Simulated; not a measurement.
## MgS: pressure against volume, fitted and tested on a withheld row

System: MgS, 1 Mg and 1 S in the cell, space group F-43m. From the study “MgS: band edges against volume”.

Method: DFT PBEsol, scalar-relativistic, plane waves, PAW. Settings shared by all rows: cutoff 420 eV, 8×8×8 k-mesh, Gaussian occupations, smearing width 0.02 eV. A parabola through the 4 points from -3.0 to 4.0 GPa with the conduction minimum at Γ gives a gap of 3.32 eV and a slope of 85 meV/GPa at zero pressure. Semilocal functionals usually give gaps that are too small, and light masses that are too light along with them. Without spin–orbit coupling the valence top is threefold; the coupling would split off one band and change the heavy-hole masses.

Each row is one run; the cell is scaled evenly and the fractional positions agree within 0.0002.

Results; the value marked ? is withheld (times on 4 threads of Arm Neoverse V2, shared host):

```
volume (Å³/atom)  pressure (GPa)    time
          19.182           13.03  0.39 s
           20.31            7.53   0.4 s
          21.213            4.05  0.54 s
           21.89            1.87  0.43 s
          23.244           -1.61  0.45 s
          23.921               ?  0.61 s
```

**Question.** Fit the rows given and predict the pressure at volume = 23.921 Å³/atom.

**Law.** The bulk modulus is B = −dP/d ln V, and it changes with volume, so the pressure is fitted as a parabola in u = ln(V/21.89). In symbols, P = c0 + c1 u + c2 u², with pressure in GPa.

**Fit.** Least squares on 5 rows gives c0 = 1.8379, c1 = -65.7967 and c2 = 142.694.

```csv
volume (Å³/atom),u,computed,fit,computed − fit
19.182,-0.13206,13.03,13.015,0.015
20.31,-0.074917,7.53,7.568,-0.038
21.213,-0.031416,4.05,4.046,0.004
21.89,0,1.87,1.838,0.032
23.244,0.060017,-1.61,-1.597,-0.013
```

At V = 21.89, where u = 0, the slope gives B = −dP/d ln V = 65.8 GPa. The fit crosses zero pressure at u = 0.0299, V = 22.55 Å³/atom.

**Prediction.** At volume = 23.921 Å³/atom, u = 0.088727, so the law predicts -2.877 GPa. The computed value is -2.99 GPa, 0.113 below the prediction (3.9 % of it). The row lies beyond the fitted rows, so this is an extrapolation. The miss is 4.7 times the rms residual of the fit, 0.024.

[Launcher and loader lines and one remark on files are left out of these logs.]

[Logs are printed without paths, hosts, clocks, repeated set-up lines and the standing remarks that a program may print on its own settings, such as how far it seeks lower states.]

[Hosts, paths, dates, database ids (printed as entryN), source tags and the programs' standing remarks are cut or masked in the printed files.]
